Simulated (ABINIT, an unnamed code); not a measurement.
# Do two plane-wave codes agree on MgO (P6_3mc)?, part 2 of 2

Wanted: a cross-check of GW on MgO (P6_3mc) between programs and kinds of potentials.

ABINIT 10.8.3 and the unnamed code; PBEsol and many-body steps on it, plane waves. Known limits of the many-body steps: not at the basis limit; coarse k mesh.

So far. Step 3 (Screening, 3×3×2 mesh, 73 bands, screening to 141.5 eV): Local fields lower ε∞ by 7 %. On a Γ-centred mesh this coarse the value itself is usually too large, while a short band sum pulls it down. Step 4 (ABINIT, norm-conserving, Godby-Needs plasmon pole): The gap on the mesh goes from 3.36 eV to 5.31 eV, a correction of +1.95 eV.

## Step 6: ABINIT, norm-conserving, contour deformation

This step: G0W0 on PBEsol, plane waves, norm-conserving pseudopotentials.

run.abi

```
acell 3*1.0 Angstrom
rprim 
  3.307786986490 0.000000000027 0.000000000000
  -1.653893493269 2.864627560595 0.000000000000
  0.000000000000 0.000000000000 4.982881670000
ntypat 2
znucl 12 8
natom 4
typat 1 1 2 2
xred 
  0.333333333333 0.666666666667 0.002159740000
  0.666666666667 0.333333333333 0.502159740000
  0.333333333333 0.666666666667 0.402440260000
  0.666666666667 0.333333333333 0.902440260000
pp_dirpath "pseudos"
pseudos "Mg.upf, O.upf"
ecut 38
ngkpt 3 3 2
nshiftk 1
shiftk 0 0 0
kptopt 1
chksymbreak 0
istwfk *1
occopt 1
irdwfk 1
optdriver 4
nband 73
gwcalctyp 2
ecutsigx 38
symsigma 1
nkptgw 1
kptgw 
  0.0000000000 0.0000000000 0.0000000000
bdgw 
  14 18
ecuteps 5.2
irdscr 1
indata_prefix "in"
outdata_prefix "out"
tmpdata_prefix "tmp"
```

On the command line:

```bash
OMP_NUM_THREADS=1 mpirun -n 4 abinit run.abi > log
```

Numbers of over 12 decimals in the logs are rounded to 6 here.

The program printed:

```text
.Version 10.8.3 of ABINIT. v10.8.2 released Aug 2026.

 Symmetries : space group P6_3 m c (#186); Bravais hP (primitive hexag.)
[... echo of the input left out ...]
== DATASET  1 ==================================================================
-   mpi_nproc: 4, omp_nthreads: 1 (-1 if OMP is not activated)

--- !DatasetInfo
iteration_state: {dtset: 1, }
dimensions: {natom: 4, nkpt: 6, mband: 73, nsppol: 1, nspinor: 1, nspden: 1, mpw: 3588, }
cutoff_energies: {ecut:  38.0, pawecutdg:  -1.0, }
electrons: {nelect:   3.20000000E+01, charge:   0.00000000E+00, occopt:   1.00000000E+00, tsmear:   1.00000000E-02, }

 SIGMA: Calculation of the GW corrections

 Based on a program developped by R.W. Godby, V. Olevano, G. Onida, and L. Reining.
 Incorporated in ABINIT by V. Olevano, G.-M. Rignanese, and M. Torrent.
.Using double precision arithmetic ; gwpc =  8

[... cell and pseudopotentials left out ...]
--------------------------------------------------------------------------------

 ==== K-mesh for the wavefunctions ====
 Number of points in the irreducible wedge :     6
[... list of points left out ...]
 Together with 12 symmetry operations and time-reversal symmetry
 yields    18 points in the full Brillouin Zone.

 ==== Q-mesh for screening function ====
 Number of points in the irreducible wedge :     6
[... list of points left out ...]
 Together with 12 symmetry operations and time-reversal symmetry
 yields    18 points in the full Brillouin Zone.

 vcoul_init : cutoff-mode = AUXILIARY_FUNCTION
 q-points for optical limit:   1
     1)      0.000010    0.000020    0.000030
 setmesh: FFT mesh size selected  =    32x   32x   54
          total number of points  =        55296

 Number of electrons calculated from density =   32.0000; Expected =   32.0000
[...]
number of symmetry operations                      12
 number of k-points in BZ                           18
 number of q-points in BZ                           18
 number of frequencies for dSigma/dE                 9
 frequency step for dSigma/dE [eV]                0.25
 number of omega for Sigma on real axis              0
 max omega for Sigma on real axis  [eV]           0.00
 zcut for avoiding poles [eV]                     0.10

 EPSILON^-1 parameters (SCR file):
 dimension of the eps^-1 matrix on file            183
 dimension of the eps^-1 matrix used               183
 number of plane-waves for wavefunctions          3549
 number of bands                                    73
 number of q-points in IBZ                           6
 number of frequencies                              24
 number of real frequencies                         16
 number of imag frequencies                          8

 matrix elements of self-energy operator (all in [eV])

 Perturbative Calculation

--- !SelfEnergy_ee
iteration_state: {dtset: 1, }
kpoint     : [   0.000,    0.000,    0.000, ]
spin       : 1
KS_gap     :    3.365
QP_gap     :    5.258
Delta_QP_KS:    1.893
data: !SigmaeeData |
     Band     E0 <VxcDFT>   SigX SigC(E0)      Z dSigC/dE  Sig(E)    E-E0       E
       14   1.814 -19.089 -24.713   4.384   0.744  -0.345 -20.012  -0.922   0.892
       14   0.000   0.000   0.000   0.000   0.000   0.000   0.000   0.000   0.000
       15   1.814 -19.089 -24.713   4.384   0.744  -0.345 -20.012  -0.922   0.892
[...]
18  10.677 -10.754  -5.463  -3.567   0.802  -0.247  -9.371   1.383  12.060
       18   0.000   0.000   0.000  -0.003   0.000   0.000  -0.002  -0.002  -0.002

== END DATASET(S) ==============================================================
================================================================================

 -outvars: echo values of variables after computation  --------
           etotal      0.0000000000E+00
            nband          73
             nkpt           6
          spgroup         186
 [... the other variables as echoed above ...]

 Calculation completed.
```

Numbers from this step:

| Quantity | Value |
| --- | --- |
| G0W0 gap on the points computed | 5.258 eV |
| starting gap on the mesh | 3.365 eV |
| k of the valence top | 0, 0, 0 |
| k of the conduction bottom | 0, 0, 0 |
| Z at the valence top | 0.745 |
| Z at the conduction bottom | 0.811 |
| least direct G0W0 gap on the computed points | 5.258 eV |

Against G0W0 in ABINIT (3×3×2 mesh, 73 bands, screening to 141.5 eV, Godby-Needs plasmon pole), the gap moves by −0.055 eV.

## Step 7: unnamed code, norm-conserving, Godby-Needs plasmon pole

This step: unnamed code; G0W0 on PBEsol, plane waves, norm-conserving pseudopotentials.

G0W0 replaces the xc potential by the self-energy, built once from these orbitals. Only a window of levels is corrected, while the sums run over the empty bands that the input names.

input.yaml

```yaml
crystal:
  lattice:
    - [3.3077869865, 0.0, 0.0]
    - [-1.6538934933, 2.8646275606, 0.0]
    - [0.0, 0.0, 4.98288167]
  atoms:
    - { symbol: Mg, position: [0.3333333333, 0.6666666667, 0.00215974] }
    - { symbol: Mg, position: [0.6666666667, 0.3333333333, 0.50215974] }
    - { symbol: O, position: [0.3333333333, 0.6666666667, 0.40244026] }
    - { symbol: O, position: [0.6666666667, 0.3333333333, 0.90244026] }
kpoints:
  mp_grid: { grid: [3, 3, 2] }
hamiltonian:
  xc: pbesol
  pseudopotentials: { kind: nc, accuracy: standard }
scf:
  occupations: { method: fixed }
gw:
  n_empty_bands: 57
  ecut_chi: 141.5
  qp_bands: [v2, c2]
  qp_kpoints: [[0.0, 0.0, 0.0]]
  screening: { model: godby_needs }
  pair_densities: pseudo
  plasmon_pole_fit_frequency: 30.5696
basis:
  ecutwfc: 1034.03
```

On the command line:

```bash
dft run input.yaml --threads 4 --pin off --max-ram 5529MiB --backend cpu --events-out ev --progress --plain --runs-dir out
```

The program printed:

```text
Warning: basis.ecutwfc = 1034.03 eV is below the records' recommended 1142.878222 eV, and the density's cutoff is lower with it unless basis.ecutrho_ratio is high enough to keep the records' density cutoff: compare with a run at a higher cutoff
Engine: dft, aarch64-unknown-linux-gnu
Pseudopotentials: kind: nc
Pseudopotential: Mg, nc, valence charge 10, recommended cutoff 1142.878222 eV (normal), Mg.nc.paw (PseudoDojo's, or run here from an input of PseudoDojo's; its table is named by hamiltonian.pseudopotentials.accuracy)
Pseudopotential: O, nc, valence charge 6, recommended cutoff 1142.878222 eV (normal), O.nc.paw (PseudoDojo's, or run here from an input of PseudoDojo's; its table is named by hamiltonian.pseudopotentials.accuracy)
Functional definition: PBEsol
  exchange = pbesol_x
  correlation = pbesol_c
Crystal: 4 atoms, lattice volume = 47.216 Å³
Basis set: ecut = 1034.03 eV, 3549 PW (Γ)
Bands: 20, of which v1, the nominal top of the filled ones, is band 16 counted from 1 (15 counted from 0)
Symmetry: 12 space group operations
Space group: P63mc (ITA 186), of the structure as read, at distance tolerance 3.6e-5 Å
k-points: 6 of 18
Non-local potential: Mg, projectors of the file, l = 0: 2, l = 1: 2
Non-local potential: O, projectors of the file, l = 0: 2, l = 1: 2, l = 2: 1
Initial density: superposition of atomic densities (chi_scale 0.1, normalization cell, long waves kept (reshape's long-wave potential 0.00 eV rms))
Initial wavefunctions: pseudopotential atomic-orbital guess
Functional: x = pbesol(κ = 0.804, μ = 0.123457), c = pbesol(β = 0.046)
SCF iter   1: F=—  HF=-4131.836608 eV  |F-HF|=—  |Δ(HF+E_count)|=         —  Δρ=8.90e-2  dr2=2.31e0  ethr=3.10e-3  ⟨swp⟩=5.0  Hψ=504  notcnv=0  defer=12
preconditioner: auto → Resta (q_TF=auto, 2.557 Å⁻¹)  ε∞=3.3  [insulator: Δε(μ)=3.640 eV  Ē_g=14.259 eV  n_scr=22 (ndim 8)  ℏωp=21.6 eV  f_vac=0.000  ε∞_Penn≈3.3]
SCF iter   2: F=—  HF=-4131.046125 eV  |F-HF|=—  |Δ(HF+E_count)|=   7.90e-1  Δρ=4.12e-2  dr2=6.05e-1  ethr=3.10e-3  ⟨swp⟩=2.8  Hψ=272  notcnv=0  defer=12
SCF iter   3: F=—  HF=-4130.842175 eV  |F-HF|=—  |Δ(HF+E_count)|=   2.04e-1  Δρ=1.24e-2  dr2=7.05e-2  ethr=1.89e-3  ⟨swp⟩=2.2  Hψ=229  notcnv=0  defer=12
SCF iter   4: F=—  HF=-4130.832402 eV  |F-HF|=—  |Δ(HF+E_count)|=   9.77e-3  Δρ=4.63e-3  dr2=6.46e-3  ethr=2.20e-4  ⟨swp⟩=2.0  Hψ=176  notcnv=0  defer=12
SCF iter   5: F=—  HF=-4130.833080 eV  |F-HF|=—  |Δ(HF+E_count)|=   6.78e-4  Δρ=8.90e-4  dr2=2.53e-4  ethr=2.02e-5  ⟨swp⟩=2.0  Hψ=169  notcnv=0  defer=12
SCF iter   6: F=—  HF=-4130.833381 eV  |F-HF|=—  |Δ(HF+E_count)|=   3.02e-4  Δρ=1.05e-4  dr2=4.02e-6  ethr=7.91e-7  ⟨swp⟩=2.0  Hψ=176  notcnv=0  defer=12
SCF iter   7: F=—  HF=-4130.833387 eV  |F-HF|=—  |Δ(HF+E_count)|=   5.64e-6  Δρ=1.70e-5  dr2=1.35e-7  ethr=1.26e-8  ⟨swp⟩=2.2  Hψ=163  notcnv=0  defer=1
SCF iter   8: F=-4130.833387 eV  HF=-4130.833387 eV  |F-HF|=2.39e-9  |Δ(HF+E_count)|=   1.50e-7  Δρ=2.77e-6  dr2=2.70e-9  ethr=3.13e-10  ⟨swp⟩=5.3  Hψ=437  notcnv=0
SCF 1 converged in 8 iterations: F = -4130.833387 eV  dr2 = 2.70e-9
NSCF: frozen V_eff on 6 k-points
G₀W₀ screening: q 1/6
[... further progress lines ...]
NSCF: frozen V_eff on 1 k-points
NSCF: frozen V_eff on 1 k-points
SCF converged after 8 iterations
Free energy (F): -4130.833387 eV
Harris-Foulkes:  -4130.833387 eV  (|F-HF|=2.39e-9)
Internal energy: -4130.833387 eV  (E = F + TS)
E sigma→0 (E₀):  -4130.833387 eV
Fermi energy:    4.910812 eV
--- Per-component energies (eV) ---
  E_band       = -671.232980
  E_kinetic    = 2458.505685
  E_local      = -3877.343393  (includes V_loc(G=0)·N_el)
  E_nonlocal   = -1131.757599
  E_hartree    = 1346.720499
  E_xc         = -653.985814
  E_vxc        = -814.077682  (∫ρ·V_xc dr)
  E_ewald      = -2272.972765
  E_smearing   = -0.000000  (= −TS)
  E_closure    = -0.000000  (closes the sum)
  Σ components = -4130.833387   (vs F -4130.833387, Δ=0.00e0)
--- Band table (eV; the first three rows and the last of 6) ---
  k-point 0: bands = [... 12 lower, 4.1230, 4.4675, 4.4675, 4.9108, 8.2649, 13.3173, 15.1196, 18.8994]
  k-point 1: bands = [... 12 lower, 4.2915, 4.2915, 4.2915, 4.2915, 10.7873, 10.7873, 18.0018, 18.0018]
  k-point 2: bands = [... 12 lower, 3.0372, 3.6991, 4.4272, 4.4585, 11.2992, 13.6714, 14.4387, 16.1165]
  k-point 5: bands = [... 12 lower, 2.7667, 2.7667, 4.5200, 4.5200, 13.2310, 13.2310, 14.7111, 14.7111]
--- G₀W₀: ω_p = 30.5696 eV, 18 q-points, 57 empty bands' worth ---
  eigenvalues of the whole cell's RPA ε∞ on this k-mesh (on a slab, of 1 + 4πα/V) = 3.2066, 3.2066, 3.3121; static W/v taken at q = 0 is 0.308744
  GN-PPA: 154394/595015 pairs with Re ω̃² < 0 across q-mesh
  bands read: the sum over 73 bands ends inside a degenerate multiplet in 4 slots, whose members it reads at an even weight; the widest, k=0: bands 73 to 74 (counted from 1) at 1/2 each
    ik  band        ε_KS         Σx   Σc(E_QP)       V_xc       Z   E_QP_lin       E_QP  E_QP is
     0    15      4.4675   -25.0702     4.8566   -19.0811  0.7878     3.3257     3.3350  root
     0    16      4.9108   -25.2479     4.7814   -19.4413  0.7886     3.8782     3.8855  root
     0    17      8.2649    -6.5828    -3.3278   -10.8855  0.8469     9.2441     9.2397  root
     0    18     13.3173    -5.4688    -3.9682   -10.7572  0.8465    14.6475    14.6376  root
```

Wall time 3 s (4 threads); peak memory 0.51 GiB.

In the SCF lines HF is the Harris–Foulkes energy and dr2 the Hartree energy of the density residual, in eV; the loop may stop once dr2 is under the threshold and the program's other checks hold. Hψ counts applications of the Hamiltonian.

This step gave:

* G0W0 gap on the points computed: 5.354 eV
* starting gap on the mesh: 3.354 eV
* Z at the valence top: 0.7886
* Z at the conduction bottom: 0.8469
* k of the valence top: 0, 0, 0
* k of the conduction bottom: 0, 0, 0
* gap by the linearised equation: 5.366 eV

Against G0W0 in ABINIT (3×3×2 mesh, 73 bands, screening to 141.5 eV, Godby-Needs plasmon pole), the gap moves by +0.041 eV.

## Step 8: unnamed code, PAW, contour deformation

This step: G0W0 on PBEsol, plane waves, PAW.

Changes to input.yaml since step 7:

```diff
@@ -14,3 +14,2 @@
   xc: pbesol
-  pseudopotentials: { kind: nc, accuracy: standard }
 scf:
@@ -22,6 +21,2 @@
   qp_kpoints: [[0.0, 0.0, 0.0]]
-  screening: { model: godby_needs }
-  pair_densities: pseudo
-  plasmon_pole_fit_frequency: 30.5696
-basis:
-  ecutwfc: 1034.03
+  screening: { model: contour_deformation }
```

The program printed:

```text
[...]
Crystal: 4 atoms, lattice volume = 47.216 Å³
Basis set: ecut = 420 eV, 929 PW (Γ)
Bands: 20, of which v1, the nominal top of the filled ones, is band 16 counted from 1 (15 counted from 0)
Symmetry: 12 space group operations
[...]
k-points: 6 of 18
[...]
SCF iter   1: F=—  HF=-4951.259619 eV  |F-HF|=—  |Δ(HF+E_count)|=         —  Δρ=1.28e-2  dr2=6.48e-2  ethr=1.77e-3  ⟨swp⟩=4.7  Hψ=498  notcnv=0  defer=12
[...]
SCF iter   6: F=-4951.241198 eV  HF=-4951.241198 eV  |F-HF|=3.23e-9  |Δ(HF+E_count)|=   5.06e-7  Δρ=4.08e-6  dr2=7.73e-9  ethr=3.13e-10  ⟨swp⟩=4.7  Hψ=392  notcnv=0
SCF 1 converged in 6 iterations: F = -4951.241198 eV  dr2 = 7.73e-9
[...]
NSCF: frozen V_eff on 6 k-points
G₀W₀ screening: q 1/6
[... further progress lines ...]
[...]
SCF converged after 6 iterations
Free energy (F): -4951.241198 eV
[...]
Internal energy: -4951.241198 eV  (E = F + TS)
E sigma→0 (E₀):  -4951.241198 eV
Fermi energy:    4.970116 eV
[...]
--- Band table (eV; the first three rows and the last of 6) ---
  k-point 0: bands = [... 12 lower, 4.1807, 4.5232, 4.5232, 4.9701, 8.3036, 13.3637, 15.1770, 18.9269]
  k-point 1: bands = [... 12 lower, 4.3489, 4.3489, 4.3489, 4.3489, 10.8366, 10.8366, 18.0500, 18.0500]
  k-point 2: bands = [... 12 lower, 3.0939, 3.7587, 4.4866, 4.5177, 11.3508, 13.7108, 14.4774, 16.1687]
  k-point 5: bands = [... 12 lower, 2.8234, 2.8234, 4.5810, 4.5810, 13.2769, 13.2769, 14.7564, 14.7564]
--- G₀W₀: contour deformation, 6 samples at zero and on the imaginary axis and 1 off it, 18 q-points, 57 empty bands' worth ---
[...]
0    15      4.5232   -25.7938     4.8791   -19.8887  0.7517     3.4763     3.4973  root
     0    16      4.9701   -26.0067     4.7877   -20.2872  0.7533     4.0218     4.0383  root
     0    17      8.3036    -7.3280    -3.3658   -11.7419  0.8219     9.3680     9.3517  root
     0    18     13.3637    -6.1177    -4.0357   -11.4459  0.8143    14.6877    14.6562  root
```

It took 1.7 s on 4 threads; peak memory 0.37 GiB.

Numbers from this step:

| Property | Result |
| --- | --- |
| G0W0 gap on the points computed | 5.313 eV |
| starting gap on the mesh | 3.333 eV |
| Z at the valence top | 0.7533 |
| Z at the conduction bottom | 0.8219 |
| k of the valence top | 0, 0, 0 |
| k of the conduction bottom | 0, 0, 0 |
| gap by the linearised equation | 5.346 eV |

Against G0W0 in ABINIT (3×3×2 mesh, 73 bands, screening to 141.5 eV, contour deformation), the gap moves by +0.055 eV.

## Step 9: unnamed code, norm-conserving, contour deformation

This step: G0W0 on PBEsol, plane waves, norm-conserving pseudopotentials.

Changes to input.yaml since step 8:

```diff
@@ -14,2 +14,3 @@
   xc: pbesol
+  pseudopotentials: { kind: nc, accuracy: standard }
 scf:
@@ -22 +23,4 @@
   screening: { model: contour_deformation }
+  pair_densities: pseudo
+basis:
+  ecutwfc: 1034.03
```

The program printed:

```text
[...]
Crystal: 4 atoms, lattice volume = 47.216 Å³
Basis set: ecut = 1034.03 eV, 3549 PW (Γ)
Bands: 20, of which v1, the nominal top of the filled ones, is band 16 counted from 1 (15 counted from 0)
Symmetry: 12 space group operations
[...]
k-points: 6 of 18
[...]
k-point 5: bands = [... 12 lower, 2.7667, 2.7667, 4.5200, 4.5200, 13.2310, 13.2310, 14.7111, 14.7111]
[...]
0    15      4.4675   -25.0702     4.9026   -19.0811  0.7529     3.3573     3.3810  root
     0    16      4.9108   -25.2479     4.8126   -19.4413  0.7545     3.8979     3.9167  root
     0    17      8.2649    -6.5828    -3.3445   -10.8855  0.8218     9.2362     9.2230  root
     0    18     13.3173    -5.4688    -4.0243   -10.7572  0.8148    14.6109    14.5814  root
[key lines of the parts left out:]
SCF converged after 8 iterations
Free energy (F): -4130.833387 eV
Fermi energy:    4.910812 eV
```

Run time: 3.2 s. Hardware: 4 threads; peak memory 0.51 GiB; 12 s of CPU time.

This step gave:

| Quantity | Value |
| --- | --- |
| G0W0 gap on the points computed | 5.306 eV |
| starting gap on the mesh | 3.354 eV |
| k of the valence top | 0, 0, 0 |
| k of the conduction bottom | 0, 0, 0 |
| gap by the linearised equation | 5.338 eV |

Against G0W0 in ABINIT (3×3×2 mesh, 73 bands, screening to 141.5 eV, contour deformation), the gap moves by +0.048 eV.

## Step 10: Side by side

Times are wall times on the hardware named with each run, good to a factor of about two. A run's time includes the screening step that it read.

| run | mesh | bands | screening cutoff (eV) | DFT gap (eV) | gap on the mesh (eV) | direct (eV) | ε∞ used | time |
| --- | --- | --- | --- | --- | --- | --- | --- | --- |
| ABINIT, norm-conserving, Godby-Needs plasmon pole | 3×3×2 | 73 | 141.5 | 3.365 | 5.313 | 5.313 | 3.15 | - |
| ABINIT, norm-conserving, contour deformation | 3×3×2 | 73 | 141.5 | 3.365 | 5.258 | 5.258 | 3.18 | - |
| unnamed code, norm-conserving, Godby-Needs plasmon pole | 3×3×2 | 73 | 141.5 | 3.354 | 5.354 | - | 3.24 | 3 s |
| unnamed code, PAW, contour deformation | 3×3×2 | 73 | 141.5 | 3.333 | 5.313 | - | 3.26 | 1.7 s |
| unnamed code, norm-conserving, contour deformation | 3×3×2 | 73 | 141.5 | 3.354 | 5.306 | - | 3.24 | 3.2 s |

## Step 11: Outcome

```json
{
  "ABINIT, norm-conserving, Godby-Needs plasmon pole": "5.313 eV",
  "ABINIT, norm-conserving, contour deformation": "5.258 eV",
  "unnamed code, norm-conserving, Godby-Needs plasmon pole": "5.354 eV",
  "unnamed code, PAW, contour deformation": "5.313 eV",
  "unnamed code, norm-conserving, contour deformation": "5.306 eV",
  "known limits": "not at the basis limit; coarse k mesh"
}
```

unnamed code, norm-conserving, Godby-Needs plasmon pole lies +0.041 eV from ABINIT, norm-conserving, Godby-Needs plasmon pole; the starts differ by −0.011 eV and the shifts by +0.052 eV. The unnamed code solves the quasiparticle equation for its root while ABINIT linearises it; linearised, the unnamed code gives 5.366 eV, +0.053 eV from ABINIT. The unnamed code, PAW, contour deformation lies +0.055 eV from ABINIT, norm-conserving, contour deformation; the starts differ by −0.031 eV and the shifts by +0.087 eV. The unnamed code solves the quasiparticle equation for its root while ABINIT linearises it; linearised, the unnamed code gives 5.346 eV, +0.088 eV from ABINIT. The unnamed code, norm-conserving, contour deformation lies +0.048 eV from ABINIT, norm-conserving, contour deformation; the starts differ by −0.011 eV and the shifts by +0.059 eV. The unnamed code solves the quasiparticle equation for its root while ABINIT linearises it; linearised, the unnamed code gives 5.338 eV, +0.080 eV from ABINIT. Rows with PAW differ in potentials and in the treatment of core-valence exchange; only pairs with norm-conserving files and the same frequency model test the programs themselves. The unnamed code builds its density on the GW mesh itself and its time holds the whole chain; ABINIT read a density from a denser mesh. Bands and cutoff are finite, so the gap is not at the basis limit. The miss can reach some tenths of an eV and take either sign; the mesh is an error of its own. In the G0W0 runs levels were corrected at 1 k point alone, so a gap called «on the mesh» is the least over those, and an edge elsewhere would be missed. The 3×3×2 mesh is coarse for this cell (its supercell is 10 Å along the shortest edge). The RPA ε∞ on it, from the PBEsol start, is 3.21 and 3.31; such meshes misread the long-range screening, most where the gap is narrow.

[Paths, hosts, dates, memory and timing lines, banners, echoed tables and standing remarks are left out of the program output.]

[Logs are printed without paths, hosts, clocks, repeated set-up lines and the standing remarks that a program may print on its own settings, such as how far it seeks lower states.]

[Runs of the session that timed out or met a known fault of the program may be left out.]

[Hosts, paths, dates, database ids (printed as entryN), source tags and the programs' standing remarks are cut or masked in the printed files.]

[G0W0 gaps are taken among the corrected bands and points alone; a level outside them can change the order at an edge.]

[Where the unnamed code stands beside ABINIT at settings called matched, ABINIT's density can come from a denser mesh and the files from another edition; pairs whose starting gaps differed by over 0.03 eV were left out, so agreement reads better than it is.]
